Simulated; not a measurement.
# Phonon-limited resistivity of MoPRu (Pnma), part 2 of 3

How good a conductor is MoPRu (Pnma) when only phonons scatter, and how much computing does the answer need?

DFT PBEsol, scalar-relativistic, plane waves, PAW; PAW set soft_1.

So far. Step 2 (Relaxation): The largest force is now 0.0044 eV/Å and the largest stress component 0.023 GPa. Step 3 (Relaxing tightly for phonons): The largest force is now 2.9e-4 eV/Å and the largest stress component 0.0051 GPa, small enough for phonons. The relaxed cell has a, b, c = 5.973, 3.851, 6.916 Å (conventional setting).

## Step 4: Phonons: q 1×2×1, k 3×4×2

Couplings are defined for a stable lattice alone, so phonons come first.

Contents of input.yaml:

```yaml
crystal:
  lattice:
    - [5.9730328046, 0.0, 0.0]
    - [0.0, 3.8507782588, 0.0]
    - [0.0, 0.0, 6.9158318055]
  atoms:
    - { symbol: Mo, position: [0.0255281288, 0.25, 0.8295488383] }
    - { symbol: Mo, position: [0.4744718712, 0.75, 0.3295488383] }
    - { symbol: Mo, position: [0.5255281288, 0.25, 0.6704511617] }
    - { symbol: Mo, position: [0.9744718712, 0.75, 0.1704511617] }
    - { symbol: P, position: [0.7549456153, 0.25, 0.3833408906] }
    - { symbol: P, position: [0.7450543847, 0.75, 0.8833408906] }
    - { symbol: P, position: [0.2549456153, 0.25, 0.1166591094] }
    - { symbol: P, position: [0.2450543847, 0.75, 0.6166591094] }
    - { symbol: Ru, position: [0.1408640208, 0.25, 0.4319433756] }
    - { symbol: Ru, position: [0.3591359792, 0.75, 0.9319433756] }
    - { symbol: Ru, position: [0.6408640208, 0.25, 0.0680566244] }
    - { symbol: Ru, position: [0.8591359792, 0.75, 0.5680566244] }
kpoints:
  mp_grid: { grid: [3, 4, 2] }
hamiltonian:
  xc: pbesol
  pseudopotentials: { kind: paw, paw: { folder: soft_1 }, xc_functional: pbe }
scf:
  occupations: { method: methfessel_paxton, width: 0.2 }
output:
  eigenvalues: true
phonons:
  method: dfpt
  qmesh: [1, 2, 1]
  temperatures: { t_max: 1000, t_step: 50 }
  qpath:
    path:
      - [[0.0, 0.0, 0.0], [0.5, 0.0, 0.0], [0.5, 0.5, 0.0], [0.0, 0.5, 0.0], [0.0, 0.0, 0.0], [0.0, 0.0, 0.5], [0.5, 0.0, 0.5], [0.5, 0.5, 0.5], [0.0, 0.5, 0.5], [0.0, 0.0, 0.5]]
      - [[0.5, 0.0, 0.0], [0.5, 0.0, 0.5]]
      - [[0.0, 0.5, 0.0], [0.0, 0.5, 0.5]]
      - [[0.5, 0.5, 0.0], [0.5, 0.5, 0.5]]
    npoints: 10
```

Run with:

```bash
$ dft run input.yaml --threads 8 --pin off --max-ram 20480MiB --backend cpu --events-out ev --progress --plain --runs-dir out
```

Numbers of over 12 decimals in the logs are rounded to 6 here.

What it wrote:

```text
[...]
Crystal: 12 atoms, lattice volume = 159.070 Å³
Basis set: ecut = 420 eV, 3113 PW (Γ), exchange–correlation on 80×60×96 points (8 copies of the dense FFT grid, shifted against one another)
Bands: 84, of which v1, the nominal top of the filled ones, is band 70 counted from 1 (69 counted from 0)
Symmetry: 8 space group operations
k-points: 12 of 24
[...]
SCF iter   1: F=—  HF=-45830.465681 eV  |F-HF|=—  |Δ(HF+E_count)|=         —  Δρ=1.06e-1  dr2=2.29e1  ethr=3.10e-3  ⟨swp⟩=5.4  Hψ=3643  notcnv=0
[...]
SCF iter  10: F=-45823.628569 eV  HF=-45823.628569 eV  |F-HF|=7.28e-12  |Δ(HF+E_count)|=  4.37e-11  S|Δr|=    0.00e0  Δρ=7.35e-8  dr2=8.66e-12  ethr=1.00e-12  ⟨swp⟩=12.2  Hψ=5442  notcnv=0
SCF 1 converged in 10 iterations: F = -45823.628569 eV  dr2 = 8.66e-12
[...]
phonons: the bands overlap, so this run is a metal and interpolates without the dipole-dipole term. If the crystal is really an insulator or semiconductor, its LO-TO splitting is missing
NSCF: frozen V_eff on 12 k-points
[...]
DFPT response loops at q = (0, 0, 0) (fractional): preconditioner auto → Kerker (q_TF=auto, 2.671 Å⁻¹) (partly filled bands, converged f_vac=0.000); β = 1.00, the filter's whole step (`scf.mixing.beta` (0.50) is not read by the response loops under this deck's `scf.mixing.preconditioner`; to damp them name `kerker` or `kerker_dos`, under which they read `scf.mixing.beta`, and type it under 1.00, their step now; both keys bind the ground state too); Anderson in place of MSR1; while a model of the screening serves, it and β = 1 on shorter waves in the place of filter and β
[...]
SCF converged after 10 iterations
Stability not checked: this state was not tested for a lower state beside it, because cold or Methfessel-Paxton smearing, or corrected tetrahedra, fill the levels in a way that the test cannot read (fill_not_monotonic; see scf.lower_state_search)
Free energy (F): -45823.628569 eV
[...]
Internal energy: -45823.615258 eV  (E = F + TS)
E sigma→0 (E₀):  -45823.625242 eV
Entropy (-TS):   -0.013311 eV (-1.109 meV/atom)
Fermi energy:    20.372989 eV
[...]
--- Band table (eV; the first three rows and the last of 12) ---
  k-point 0: bands = [... 66 lower, 19.8020, 19.9614, 20.0670, 20.4135, 21.0982, 21.1823, 21.2685, 21.5382, ... 10 higher]
  k-point 1: bands = [... 66 lower, 19.8575, 19.8575, 20.5521, 20.5521, 21.1327, 21.1327, 21.4509, 21.4509, ... 10 higher]
  k-point 2: bands = [... 66 lower, 19.8323, 19.9612, 20.0129, 20.2722, 20.5154, 20.8488, 21.3523, 21.3773, ... 10 higher]
  k-point 11: bands = [... 66 lower, 19.6037, 19.6037, 20.2529, 20.2529, 20.2899, 20.2899, 21.7188, 21.7188, ... 10 higher]
--- Phonons (Γ-DFPT): 9 representative perturbations + reference (Σ response iterations 51) ---
  ASR residual: 3.289e-5 → 0.000e0 eV/Å²; symmetrization residual: 1.213e-5 eV/Å²
  ASR residual per site (eV/Å²): 3.29e-5 3.29e-5 3.29e-5 3.29e-5 1.91e-5 1.91e-5 1.91e-5 1.91e-5 1.06e-5 1.06e-5 1.06e-5 1.06e-5
  Γ frequencies (cm⁻¹): 0.00 0.00 0.00 127.93 134.40 136.19 148.37 148.79 161.10 166.21 167.32 170.99 188.61 201.81 202.59 207.05 208.06 211.04 216.75 217.27 225.54 227.84 243.23 255.84 333.11 335.38 340.76 348.97 357.30 357.62 361.95 364.14 413.57 420.07 421.22 444.39
--- Phonons (arbitrary-q DFPT): 2 irreducible q on the 1×2×1 mesh ---
  q = [0.0000, 0.0000, 0.0000] (star 1, of the zone-centre solve; hermiticity 1.24e-6, symmetrization 5.08e-14): -0.00 -0.00 0.00 127.93 134.40 136.19 148.37 148.79 161.10 166.21 167.32 170.99 188.61 201.81 202.59 207.05 208.06 211.04 216.75 217.27 225.54 227.84 243.23 255.84 333.11 335.38 340.76 348.97 357.30 357.62 361.95 364.14 413.57 420.07 421.22 444.39
  q = [0.0000, -0.5000, 0.0000] (star 1, 9 solved perturbations in 108 linear systems a pass and spin channel, the states on 12 of 24 k-point pairs; hermiticity 1.28e-6, symmetrization 5.48e-14): 120.99 120.99 123.96 123.96 142.02 142.02 143.01 143.01 151.26 151.26 166.32 166.32 187.98 187.98 190.95 190.95 203.49 203.49 208.93 208.93 229.20 229.20 253.28 253.28 340.94 340.94 341.73 341.73 350.12 350.12 355.66 355.66 422.47 422.47 423.48 423.48
  sum rule: each row above includes the acoustic sum rule's correction from the zone centre's row sums; it moved no ω² by more than (0.51 cm⁻¹)²
  mesh force constants: q→R imaginary residual 0.00e0; ASR residual 3.289e-5 → 0.000e0 eV/Å²; symmetrization residual 1.776e-15 eV/Å²
  interpolated dispersion: 124 rows × 36 modes
  density of states and harmonic sums: on the 11×16×9 q-mesh, interpolated from the force constants of a 1×2×1 supercell (no non-analytic term)
  largest difference from the sums on the solved wave vectors: F 2.88e-1 eV, S 4.17e-4 and C_V 1.29e-4 eV/K
  zero-point energy: 0.538523 eV/cell   skipped modes (ω ≤ 0): 3   left out of the sums: 5.26e-5 of the cell's modes: C_V's classical limit lies that fraction below 3 k_B per atom; for a crystal, a wire or a layer, F and S can be off by more, and a phonons.interpolated_qmesh denser along its periods is the remedy for the sampling
```

Wall time 68 s (8 threads of Arm Neoverse V2, shared host); peak memory 4.1 GiB.

Reading the cycles: dr2 is the Hartree energy of the density residual (eV), the measure of convergence; HF is the Harris–Foulkes estimate of the energy, which meets the free energy F at convergence.

This step gave:

```
zero point energy                                                              : 0.5385 eV/cell
share of imaginary modes in the plain interpolation between solved wavevectors : 0
highest frequency, solved or plainly interpolated                              : 444.4 cm⁻¹
Debye temperature (second moment)                                              : 487 K
```

Solved on the 1×2×1 mesh alone; all other wavevectors are interpolated, and an axis with one point has no dispersion of its own. The phonon branches at the labelled points (cm⁻¹):

```
    point  branch 1  branch 2  branch 3  branch 4  branch 33  branch 34  branch 35  branch 36
        Γ         0         0         0       128        414        420        421        444
  halfway        46        52        78       129        416        420        425        441
        X        91        91       100       100        419        419        434        434
  halfway       104       104       110       110        419        419        429        429
        S       124       124       124       124        423        423        423        423
  halfway       123       123       125       125        422        422        423        423
        Y       121       121       124       124        422        422        424        424
  halfway        76        81       132       136        416        421        422        436
        Γ         0         0         0       128        414        420        421        444
  halfway        38        43        75       110        416        422        423        440
        Z        76        76        84        84        421        421        430        430
  halfway        89        89       100       100        422        422        430        430
        U       111       111       119       119        423        423        431        431
  halfway       119       119       128       128        423        423        427        427
        R       129       129       129       129        423        423        423        423
  halfway       120       120       131       131        422        422        424        424
        T       115       115       131       131        422        422        424        424
  halfway       109       109       113       113        422        422        427        427
        Z        76        76        84        84        421        421        430        430
jump to X        91        91       100       100        419        419        434        434
  halfway       104       104       106       106        421        421        432        432
        U       111       111       119       119        423        423        431        431
jump to Y       121       121       124       124        422        422        424        424
  halfway       114       114       136       136        422        422        424        424
        T       115       115       131       131        422        422        424        424
jump to S       124       124       124       124        423        423        423        423
```

Among the solved wavevectors the lowest mode, translations apart, is 121 cm⁻¹, so these are real on this k mesh.

## Step 5: Resistivity: q 1×2×1, k 3×4×2, scattering 8×8×8

The cheapest meshes give a first estimate and the cost of a run.

Edit input.yaml of step 4 so:

```diff
@@ -38 +38,6 @@
     npoints: 10
+  electrical_resistivity:
+    mesh: [8, 8, 8]
+    temperatures: [20.0, 50.0, 80.0, 100.0, 150.0, 200.0, 273.0, 300.0, 400.0, 500.0, 600.0, 800.0]
+  superconductivity: { mesh: [8, 8, 8], eliashberg_equations: false }
+  electron_occupations: "off"
```

What it wrote:

```text
[...]
Crystal: 12 atoms, lattice volume = 159.070 Å³
Basis set: ecut = 420 eV, 3113 PW (Γ), exchange–correlation on 80×60×96 points (8 copies of the dense FFT grid, shifted against one another)
Bands: 84, of which v1, the nominal top of the filled ones, is band 70 counted from 1 (69 counted from 0)
Symmetry: 8 space group operations
k-points: 12 of 24
[...]
SCF iter   1: F=—  HF=-45830.465681 eV  |F-HF|=—  |Δ(HF+E_count)|=         —  Δρ=1.06e-1  dr2=2.29e1  ethr=3.10e-3  ⟨swp⟩=5.4  Hψ=3643  notcnv=0
[...]
SCF iter  10: F=-45823.628569 eV  HF=-45823.628569 eV  |F-HF|=7.28e-12  |Δ(HF+E_count)|=  4.37e-11  S|Δr|=    0.00e0  Δρ=7.35e-8  dr2=8.66e-12  ethr=1.00e-12  ⟨swp⟩=12.2  Hψ=5442  notcnv=0
SCF 1 converged in 10 iterations: F = -45823.628569 eV  dr2 = 8.66e-12
[...]
SCF iter   1: F=—  HF=-45830.465681 eV  |F-HF|=—  |Δ(HF+E_count)|=         —  Δρ=1.06e-1  dr2=2.29e1  ethr=3.10e-3  ⟨swp⟩=5.4  Hψ=3643  notcnv=0
[...]
SCF iter  10: F=-45823.628569 eV  HF=-45823.628569 eV  |F-HF|=0.00e0  |Δ(HF+E_count)|=  4.37e-11  S|Δr|=    0.00e0  Δρ=7.31e-8  dr2=8.52e-12  ethr=1.00e-12  ⟨swp⟩=2.2  Hψ=2678  notcnv=0
SCF 2 converged in 10 iterations: F = -45823.628569 eV  dr2 = 8.52e-12
[...]
SCF converged after 10 iterations
[...]
Free energy (F): -45823.628569 eV
[...]
Internal energy: -45823.615258 eV  (E = F + TS)
E sigma→0 (E₀):  -45823.625242 eV
Entropy (-TS):   -0.013311 eV (-1.109 meV/atom)
Fermi energy:    20.372989 eV
[...]
--- Band table (eV; the first three rows and the last of 12) ---
  k-point 0: bands = [... 66 lower, 19.8020, 19.9614, 20.0670, 20.4135, 21.0982, 21.1823, 21.2685, 21.5382, ... 10 higher]
  k-point 1: bands = [... 66 lower, 19.8575, 19.8575, 20.5521, 20.5521, 21.1327, 21.1327, 21.4509, 21.4509, ... 10 higher]
  k-point 2: bands = [... 66 lower, 19.8323, 19.9612, 20.0129, 20.2722, 20.5154, 20.8488, 21.3523, 21.3773, ... 10 higher]
  k-point 11: bands = [... 66 lower, 19.6037, 19.6037, 20.2529, 20.2529, 20.2899, 20.2899, 21.7188, 21.7188, ... 10 higher]
[...]
ASR residual: 3.652e-5 → 0.000e0 eV/Å²; symmetrization residual: 2.654e-7 eV/Å²
[...]
--- Phonons (arbitrary-q DFPT): 2 irreducible q on the 1×2×1 mesh ---
[...]
interpolated dispersion: 124 rows × 36 modes
[...]
--- Electrical resistivity: potentials and phonons of a 1×2×1 supercell ---
  scattering by harmonic phonons alone, with no dipole-dipole term; scattering by other electrons, impurities, surfaces and spin disorder is left out, and so is spin–orbit coupling
  the resistivity is that of a variational response, whose dependence on the energy is improved iteratively
  at the Fermi level of each mesh (of a tensor a third of its trace):
           mesh   spin    states/(eV spin)  plasma energy (eV)         λ      λ_tr    ħω_log (meV)
          8×8×8                     4.5522              3.1474    0.5212    0.5475          21.639
          4×4×4                     8.0541              3.0640    0.7634    0.8556          22.836
  resistivity on the deck's mesh, µΩ·cm:
     T (K)       trace/3  mesh converged            xx            yy            zz    lowest order   relaxation time
     20.00     1.9397e-2              no     1.9197e-2     1.4941e-2     2.4054e-2       3.7683e-2         2.1852e-2
     50.00      1.6704e0              no      1.7322e0      1.4147e0      1.8642e0        2.4158e0          1.6842e0
     80.00      7.0987e0              no      7.4247e0      5.9412e0      7.9303e0        8.4148e0          7.0657e0
    100.00      1.1817e1              no      1.2398e1      9.8158e0      1.3237e1        1.3230e1          1.1738e1
    150.00      2.4632e1              no      2.5944e1      2.0206e1      2.7746e1        2.6063e1          2.4447e1
    200.00      3.7608e1              no      3.9692e1      3.0573e1      4.2560e1        3.9139e1          3.7328e1
    273.00      5.6367e1              no      5.9701e1      4.5295e1      6.4105e1        5.8358e1          5.5961e1
    300.00      6.3298e1              no      6.7157e1      5.0666e1      7.2071e1        6.5540e1          6.2848e1
    400.00      8.9246e1              no      9.5452e1      7.0528e1      1.0176e2        9.2659e1          8.8646e1
    500.00      1.1583e2              no      1.2510e2      9.0610e1      1.3179e2        1.2066e2          1.1509e2
    600.00      1.4296e2              no      1.5603e2      1.1091e2      1.6194e2        1.4943e2          1.4209e2
    800.00      1.9791e2              no      2.2091e2      1.5135e2      2.2149e2        2.0867e2          1.9676e2
  mean free path at 20 K (of a tensor a third of its trace): 9601 nm by what each carries, 7259 by the Fermi surface alone
  Hall coefficient in a weak field at 20 K (a third of the trace): 8.885e-11 m³/C (how far it moves between the two finest meshes is not known); by each state's relaxation time: 7.411e-11 m³/C; by a constant relaxation time: 9.696e-11 m³/C
[...]
the resistivity times a path that all electrons share, by the Fermi surface of the deck's mesh alone (a third of the trace): 1.395e-15 Ω·m²
  not converged in the mesh (λ; λ_tr; the resistivity at 20 K by 40.17 %; the resistivity at 50 K by 73.21 %; the resistivity at 80 K by 76.05 %; the resistivity at 100 K by 76.93 %; the resistivity at 150 K by 78.14 %; the resistivity at 200 K by 78.99 %; the resistivity at 273 K by 80.02 %; the resistivity at 300 K by 80.29 %; the resistivity at 400 K by 80.48 %; the resistivity at 500 K by 79.34 %; the resistivity [...]
  vibrations of 2 cells: unjudged by the run; compare a larger repeat
  the changes of the potential over all sites missed a rigid shift's by 0.00 % (the site terms' by 0.01 %)
  between the force constants' wavevectors the phonons are obtained by Fourier interpolation alone: phonons.electron_occupations is off
--- Superconductivity: potentials and phonons of a 1×2×1 supercell ---
  pairing by harmonic phonons, in the closed forms alone; spin fluctuations are left out, and so is spin–orbit coupling
           mesh         λ    ħω_log (meV)  μ* declared at (meV)
          8×8×8    0.5212          21.639               25.580
          4×4×4    0.7634          22.836               26.797
  λ by the species' shares of the modes' patterns: Mo 0.2421, P 0.1011, Ru 0.1780
  transition temperature on the deck's mesh (K), isotropic and anisotropic, restricted to the Fermi surface (FSR) and over the full bandwidth (FBW), and the last with the density of states resolved in a narrower window:
        μ*   McMillan   Allen–Dynes      iso. FSR      iso. FBW    aniso. FSR    aniso. FBW  narrow window
      0.08      4.640         4.761             -             -             -             -              -
      0.10      3.581         3.666             -             -             -             -              -
      0.12      2.661         2.718             -             -             -             -              -
      0.13      2.255         2.302             -             -             -             -              -
      0.14      1.887         1.924             -             -             -             -              -
      0.16      1.261         1.285             -             -             -             -              -
      0.20      0.440         0.447             -             -             -             -              -
  not judged without the Eliashberg equations: between neighbouring meshes, the two finest first, λ moves by 46.47 %
  vibrations of 2 cells: unjudged by the run; compare a larger repeat
[...]
```

Run time: 4.2 min. Hardware: 8 threads; peak memory 4.2 GiB; 30 min of CPU time.

This step gave:

- resistivity at 300 K: 63.3 μΩ cm, mean of the axes
- coupling constant λ: 0.5212
- density of states at the Fermi level: 4.552 states/eV a spin and cell
- log mean phonon energy ħω_log: 21.64 meV
- transport coupling constant λ_tr: 0.5616, 0.5084, 0.5725 (xx, yy, zz)
- Drude plasma energy: 3.072, 3.347, 3.013 eV (xx, yy, zz)
- resistivity times mean free path: 15.01, 11.04, 15.81 × 10⁻¹⁶ Ω m² (xx, yy, zz)
- second-moment phonon energy ħω₂: 25.58 meV

The Eliashberg function α²F has structure finer than the step of the table below, so its rows give means over 2 meV, whole bins alone (the curve runs from 0.215 to 54.9 meV). Peaks (meV: height): α²F 17.4: 0.639, 20.9: 0.297, 22.6: 0.347, 25.6: 0.350, 41.5: 0.415, 44.1: 0.467, 52.3: 0.435; α²F tr 16.1: 0.287, 17.4: 0.707, 22.6: 0.363, 25.6: 0.380, 41.5: 0.409, 44.1: 0.480, 52.3: 0.481.

The Eliashberg function α²F by phonon energy; means over each step:

```
phonon energy (meV)      α²F   α²F tr
                  2   6.8e-5   4.7e-5
                  4   7.7e-4   5.4e-4
                  6  0.00279  0.00207
                  8  0.00718  0.00589
                 10   0.0165   0.0145
                 12   0.0395   0.0373
                 14    0.152    0.162
                 16    0.225    0.242
                 18    0.463    0.505
                 20    0.265    0.268
                 22    0.265    0.274
                 24    0.235    0.253
                 26    0.268    0.287
                 28    0.124    0.128
                 30   0.0880   0.0982
                 32   0.0503   0.0531
                 34   1.8e-5   9.0e-6
                 36        0        0
                 38        0        0
                 40        0        0
                 42    0.288    0.288
                 44    0.323    0.329
                 46   0.0237   0.0243
                 48        0        0
                 50        0        0
                 52    0.161    0.175
```

Resistivity, by row:

```csv
T (K),ρ_xx (μΩ cm),ρ_yy,ρ_zz,"ρ by Ziman's lowest order, mean","ρ by relaxation times, mean",within 2 % of the coarser mesh
20,0.0192,0.01494,0.02405,0.03768,0.02185,no
50,1.732,1.415,1.864,2.416,1.684,no
80,7.425,5.941,7.93,8.415,7.066,no
100,12.4,9.816,13.24,13.23,11.74,no
150,25.94,20.21,27.75,26.06,24.45,no
200,39.69,30.57,42.56,39.14,37.33,no
273,59.7,45.3,64.1,58.36,55.96,no
300,67.16,50.67,72.07,65.54,62.85,no
400,95.45,70.53,101.8,92.66,88.65,no
500,125.1,90.61,131.8,120.7,115.1,no
600,156,110.9,161.9,149.4,142.1,no
800,220.9,151.3,221.5,208.7,196.8,no
```

By its own test the run is not converged in the mesh. λ = 0.521 and 63.3 μΩ cm at 300 K. The run's own test puts 80 % between its two finest meshes on the component of the resistivity at 300 K that moves most, so it is not converged. By the run's own test λ moves by 46 % between its two finest scattering meshes.

[end of part 2 of 3]

[Logs are printed without paths, hosts, clocks, repeated set-up lines and the standing remarks that a program may print on its own settings, such as how far it seeks lower states.]

[Hosts, paths, dates, database ids (printed as entryN), source tags and the programs' standing remarks are cut or masked in the printed files.]
